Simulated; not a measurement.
# V_O in SnO2 (P4_2/mnm): charge-transition levels and formation energies

Wanted: the transition levels of a vacancy in SnO2 (P4_2/mnm), from a cell of 216 host atoms with 1 O taken out.

Program: an electronic-structure code. Level of theory: place-levels on PBEsol runs: charge-transition levels and formation energies with image-charge correction and potential alignment at the atomic sites; PAW set soft_1. Results are calculated unless marked as measured.

**What experiment says.**

“Effect of Cu F Co-doping on the Properties of AgSnO2 Contact” (2019, pmc:6679235) quotes from earlier work for SnO2, rutile (undoped SnO2, literature value): band gap (band gap of intrinsic SnO2, quoted experimental value) 3.6 eV [Literature value cited in passing in the theory part; measurement method, temperature and …].

Most raw output is cut from this account.

## Step 1: The starting structure

The cell holds 215 atoms: 72 Sn and 143 O. Its edges and angles: a = 17.246 Å, b = 17.246 Å, c = 13.485 Å, α = 54.1°, β = 54.1°, γ = 71.8°. It derives from SnO2 (space group P4_2/mnm). Nearest the centre at fractional (0.500, 0.500, 0.597): Sn112 at 2.07 Å, Sn98 at 2.07 Å, Sn109 at 2.07 Å, O106 at 2.61 Å, O115 at 2.92 Å, O113 at 2.92 Å, O116 at 2.92 Å, O114 at 2.92 Å.

Known beforehand: the electronic dielectric constant, (4.60, 4.60, 4.91), and the static one, (13.48, 13.48, 10.42), computed on the host (DFPT, PBEsol).

The cell's shortest repeat is 13.5 Å.

## Step 2: Charge states

A transition level is the Fermi level at which two charge states cost the same, so each charge needs its own total energy, at its own relaxed structure.

Each atom starts 0.04 Å or so off its site in a random direction: a symmetric start keeps its symmetry, and would miss off-centre moves and Jahn–Teller distortions. Forces are taken at the zone centre alone. The cell holds 1 electron fewer than the neutral one, with a uniform background that keeps it neutral on the whole. The electron count is odd, so at least one spin is unpaired; this run locks the moment at 1 μB.

One state's input; the others differ in charge, spin, start and seed, and in occupations where the table says so.

qp1_M1.relax/input.yaml reads:

```yaml
crystal:
  lattice:
    - [0.0, 4.76781182, 3.21190266]
    - [4.76781182, 0.0, 3.21190266]
    - [4.76781182, 4.76781182, 0.0]
  atoms:
    - { symbol: Sn, position: [0.25, 0.25, 0.25] }
    - { symbol: Sn, position: [0.75, 0.75, 0.75] }
    - { symbol: Sn, position: [0.0, 0.0, 0.0] }
    - { symbol: Sn, position: [0.5, 0.5, 0.5] }
    - { symbol: O, position: [0.056272, 0.443728, 0.75] }
    - { symbol: O, position: [0.556272, 0.943728, 0.25] }
    - { symbol: O, position: [0.443728, 0.056272, 0.75] }
    - { symbol: O, position: [0.943728, 0.556272, 0.25] }
    - { symbol: O, position: [0.0, 0.0, 0.306272] }
    - { symbol: O, position: [0.5, 0.5, 0.806272] }
    - { symbol: O, position: [0.0, 0.0, 0.693728] }
    - { symbol: O, position: [0.5, 0.5, 0.193728] }
  supercell: [3, 3, 2]
  defects: [{ vacancy: 119 }]
total_charge: 1
basis:
  ecutwfc: 420
  xc_grid: 2
hamiltonian:
  xc: pbesol
  pseudopotentials: { kind: paw, paw: { folder: soft_1 }, xc_functional: pbe }
kpoints:
  mp_grid: { grid: [1, 1, 1] }
magnetization:
  spin_polarized: true
  initial_magnetization: 1
  spin_locking: { lock_magnetization: hard }
scf:
  occupations: { method: fixed }
  max_iter: 60
output:
  forces: true
  charged_corrections:
    epsilon: [4.6, 4.6, 4.91]
    static_epsilon: [13.48, 13.48, 10.42]
    defect_position: [0.5, 0.5, 0.596864]
relax:
  f_tol: 0.02
  max_steps: 60
  random_displacement: { amplitude: 0.04, seed: 6177 }
checkpoint:
  write: "../qp1_M1.relax.run"
  compress: false
  write_wavefunctions: true
  write_every: 100000
```

The run is started by

```sh
$ dft run input.yaml --threads 32 --pin off --max-ram 84787MiB --backend cuda --events-out ev --progress --plain --runs-dir out --max-vram 78GiB
```

The energy is taken again at one point at (¼, ¼, ¼), on the same structure.

The run of this state that the levels use, under PBEsol:

qp1_M1.quarter/input.yaml reads:

```yaml
crystal:
  checkpoint: "../qp1_M1.relax.run"
  host: checkpoint
total_charge: 1
basis:
  ecutwfc: 420
  xc_grid: 2
hamiltonian:
  xc: pbesol
  pseudopotentials: { kind: paw, paw: { folder: soft_1 }, xc_functional: pbe }
kpoints:
  mp_grid: { grid: [1, 1, 1], shift: [0.25, 0.25, 0.25] }
magnetization:
  spin_polarized: true
  initial_magnetization: 1
  spin_locking: { lock_magnetization: hard }
scf:
  occupations: { method: fixed }
  max_iter: 60
output:
  forces: true
  charged_corrections:
    epsilon: [4.6, 4.6, 4.91]
    static_epsilon: [13.48, 13.48, 10.42]
    defect_position: [0.5, 0.5, 0.596864]
  eigenvalues: true
  eigenstates: { localisation: true }
  efg: {}
checkpoint:
  read: "../qp1_M1.relax.run"
  write: "../qp1_M1.quarter.run"
  compress: false
  write_wavefunctions: false
  write_every: 100000
```

Relaxations under PBEsol at the zone centre alone; times on 1 × NVIDIA GB200 with 32 threads of Arm Neoverse V2, shared host:

```
charge  moment (μB)  occupations    outcome  steps  largest displacement against the far atoms (Å)  time
     0            0        fixed  converged      5                                            0.19  12 s
    +1            1        fixed  converged      5                                            0.21  16 s
```

Single points under PBEsol at one point at (¼, ¼, ¼); times on 1 × NVIDIA GB200 with 32 threads of Arm Neoverse V2, shared host:

```
charge  moment (μB)  occupations    outcome   time
     0            0        fixed  converged  7.9 s
    +1            1        fixed  converged   18 s
```

Distances (Å) from the ideal centre to the nearest atoms after relaxation with PBEsol:

```
charge  moment (μB)       1.       2.       3.      4.      5.      6.
     0            0  Sn 2.25  Sn 2.26  Sn 2.26  O 2.50  O 2.81  O 2.81
    +1            1  Sn 2.27  Sn 2.29  Sn 2.29  O 2.48  O 2.81  O 2.81
```

## Step 3: Levels against the band edges, PBEsol, the zone centre alone

qp1_M1.gamma/input.yaml, as its differences from qp1_M1.quarter/input.yaml of step 2:

```diff
@@ -11,3 +11,3 @@
 kpoints:
-  mp_grid: { grid: [1, 1, 1], shift: [0.25, 0.25, 0.25] }
+  mp_grid: { grid: [1, 1, 1] }
 magnetization:
@@ -26,7 +26,5 @@
   eigenvalues: true
-  eigenstates: { localisation: true }
-  efg: {}
 checkpoint:
   read: "../qp1_M1.relax.run"
-  write: "../qp1_M1.quarter.run"
+  write: "../qp1_M1.gamma.run"
   compress: false
```

Wall time 4 s (1 × NVIDIA GB200 with 32 threads of Arm Neoverse V2, shared host); peak memory 2.8 GiB.

levels.gamma.yaml reads:

```yaml
host:
  run: host.gamma.run
states: [q0.gamma.run, qp1_M1.gamma.run]
geometry_from:
  q0.gamma.run: q0.relax.run
  qp1_M1.gamma.run: qp1_M1.relax.run
  host.gamma.run: host.relax.run
chemical_potentials:
  O:
    energy: -558.291301
    dataset: <sha256 of the dataset>
```

The run is started by

```sh
$ dft place-levels levels.gamma.yaml -- --threads 32 --pin off --max-ram 84787MiB --backend cuda --max-vram 78GiB
```

It took 0.38 s on 32 threads.

Under PBEsol the gap is 0.92 eV, (+1/0) 0.64 eV.

## Step 4: Placing the levels, PBEsol, one point at (¼, ¼, ¼)

A charged cell interacts with its images and the background, and its potential has another zero than the host's. place-levels removes the first by a point-charge model, screened by the static dielectric constant since the ions have relaxed around the charge, and the second by comparing potentials at atoms far from the defect.

The host is a run of the defect-free crystal in the same cutoffs, grids and k-points, so that basis and sampling errors cancel in part in the differences. The host is run in a cell of 12 atoms on a matching mesh. Its band edges are searched through the zone by a band path, so the gap is smaller than, or equal to, that on the mesh. Chemical potentials are energies per atom of O (O2 molecule), run with the same functional and cutoff.

levels.quarter.yaml reads:

```yaml
host:
  run: host.quarter.run
states: [q0.quarter.run, qp1_M1.quarter.run]
geometry_from:
  q0.quarter.run: q0.relax.run
  qp1_M1.quarter.run: qp1_M1.relax.run
  host.quarter.run: host.relax.run
chemical_potentials:
  O:
    energy: -558.291301
    dataset: <sha256 of the dataset>
```

The run is started by

```sh
$ dft place-levels levels.quarter.yaml -- --threads 32 --pin off --max-ram 84787MiB --backend cuda --max-vram 78GiB
```

Run time: 0.3 s. Hardware: 32 threads.

Under PBEsol the gap is 0.92 eV, (+1/0) 0.91 eV; the stage before (PBEsol, at other k-points) gave a gap of 0.92 eV and levels within 0.27 eV of these.

Levels between the charges placed, in eV above the valence top:

```
        gap (eV)  (+1/0)
PBEsol      0.92    0.91
```

Corrections by state:

```
charge  moment (μB)  image terms and alignment (eV)  band filling (eV)                                  ε used  over the lowest of its charge, as the program ranks them, band filling apart (eV)
    +1          1.0                           0.101                  -  principal values (10.42, 13.48, 13.48)                                                                              0.000
     0          0.0                           0.000                  -                                       -                                                                              0.000
```

From the program's caveats on the states, each cut to its opening words:

- charge +1 (1 μB): how wide its charge is, is not read beside other atoms or cores, and a band state would take no correction

The host's formation energy from the elements is -1.737 eV per atom; it sets how far the chemical potentials can move.

Limit set by the element alone; other compounds of these elements are not counted. Chemical potentials from the elements' reference states: O 0.00 eV, Sn -5.21 eV. Formation energies (O-rich), with the Fermi level at the valence top and at the conduction bottom (gap 0.92 eV):

```
charge  at valence top (eV)  at conduction bottom (eV)  correction included (eV)
    +1                 2.47                       3.40                      0.10
     0                 3.38                       3.38                      0.00
```

(Fermi level (eV), lowest formation energy (eV)): (0.00, 2.47), (0.08, 2.56), (0.17, 2.64), (0.25, 2.73), (0.34, 2.81), (0.42, 2.89), (0.50, 2.98), (0.59, 3.06), (0.67, 3.15), (0.76, 3.23), (0.84, 3.31), (0.92, 3.38)

Limit set by the element alone; other compounds of these elements are not counted. Chemical potentials from the elements' reference states: Sn 0.00 eV, O -2.61 eV. Formation energies (Sn-rich), with the Fermi level at the valence top and at the conduction bottom (gap 0.92 eV):

```
charge  at valence top (eV)  at conduction bottom (eV)  correction included (eV)
    +1                -0.13                       0.79                      0.10
     0                 0.77                       0.77                      0.00
```

Fermi level (eV), lowest formation energy (eV) and a bar from the least value:
```
     0.00      -0.13 
     0.08      -0.05 ###
     0.17       0.04 ######
     0.25       0.12 ########
     0.34       0.20 ###########
     0.42       0.29 ##############
     0.50       0.37 #################
     0.59       0.46 ###################
     0.67       0.54 ######################
     0.76       0.62 #########################
     0.84       0.71 ############################
     0.92       0.77 ##############################
```

## Step 5: Side by side

Levels between neighbouring charges, in eV above each run's own valence top:

```
                           gap (eV)  (+1/0)  GPU time a state at this stage (restarts are quicker than cold starts)
PBEsol, zone centre alone      0.92    0.64                                                                   3.3 s
        PBEsol, (¼, ¼, ¼)      0.92    0.91                                                                    13 s
```

## Step 6: Outcome

| Item | Value |
| --- | --- |
| gap of the host | 0.92 eV (PBEsol) |
| level (plus 1/0) | 0.91 eV above the valence top |
| lowest of the charges placed, just above the valence top (0.02 eV) | +1 |
| lowest of the charges placed, just below the conduction bottom (0.02 eV) | +1 |
| lowest formation energy at mid-gap of the charges run, O-rich | 2.94 eV |
| lowest formation energy at mid-gap of the charges run, Sn-rich | 0.33 eV |

What this shows: Of the charges placed (0 and +1), +1 is the lowest from 0.02 eV above the valence top to 0.02 eV below the conduction bottom, a gap of 0.92 eV. (+1/0) lies 0.02 eV from a band edge, less than the doubt on such levels. Charges above +1 and below 0 were not placed, so these runs say nothing of levels that involve them. States placed: +1 at 1 μB; 0 at 0 μB. Other spin states or structures, where not listed, weren't placed. Under PBEsol, the change of sampling (the zone centre alone against one point at (¼, ¼, ¼)) moves a level by 0.27 eV, which is the scale of doubt on levels at the coarser sampling. Keep in mind: one k-point off the zone centre stands for the whole zone; PBEsol makes the gap too small and tends to spread out bound carriers; where a gas molecule sets a chemical potential or the host's formation energy, its binding is uncorrected; spin–orbit coupling, which can matter with heavy atoms, is left out; force components of up to 0.10 eV/Å remain in a run at the final settings.

Calculation against experiment:

| quantity | measured | PBEsol |
| --- | --- | --- |
| band gap (least gap of the host) (eV) | 3.6 | 0.92 (-2.68 eV) |

Measured values from pmc:6679235 (2019).

How well it matches: The band gap is off by -2.68 eV. Local and semilocal functionals usually give gaps below the measured ones. Spin-orbit coupling, left out here, can change the gap with such heavy elements. Zero-point and thermal motion shift the measured gap.

[Logs are printed without paths, hosts, clocks, repeated set-up lines and the standing remarks that a program may print on its own settings, such as how far it seeks lower states.]

[Hosts, paths, dates, database ids (printed as entryN), source tags and the programs' standing remarks are cut or masked in the printed files.]

[Where a table of states has a column of steps, it counts the stored structures, which are thinned; the runs took as many ionic steps or more.]

[A defect's name tells the site on which it was built; relaxed atoms can leave that site.]

[For some hosts the program warned that the k-mesh of the response run may be too coarse for force constants and the static dielectric constant; such warnings are not shown here.]
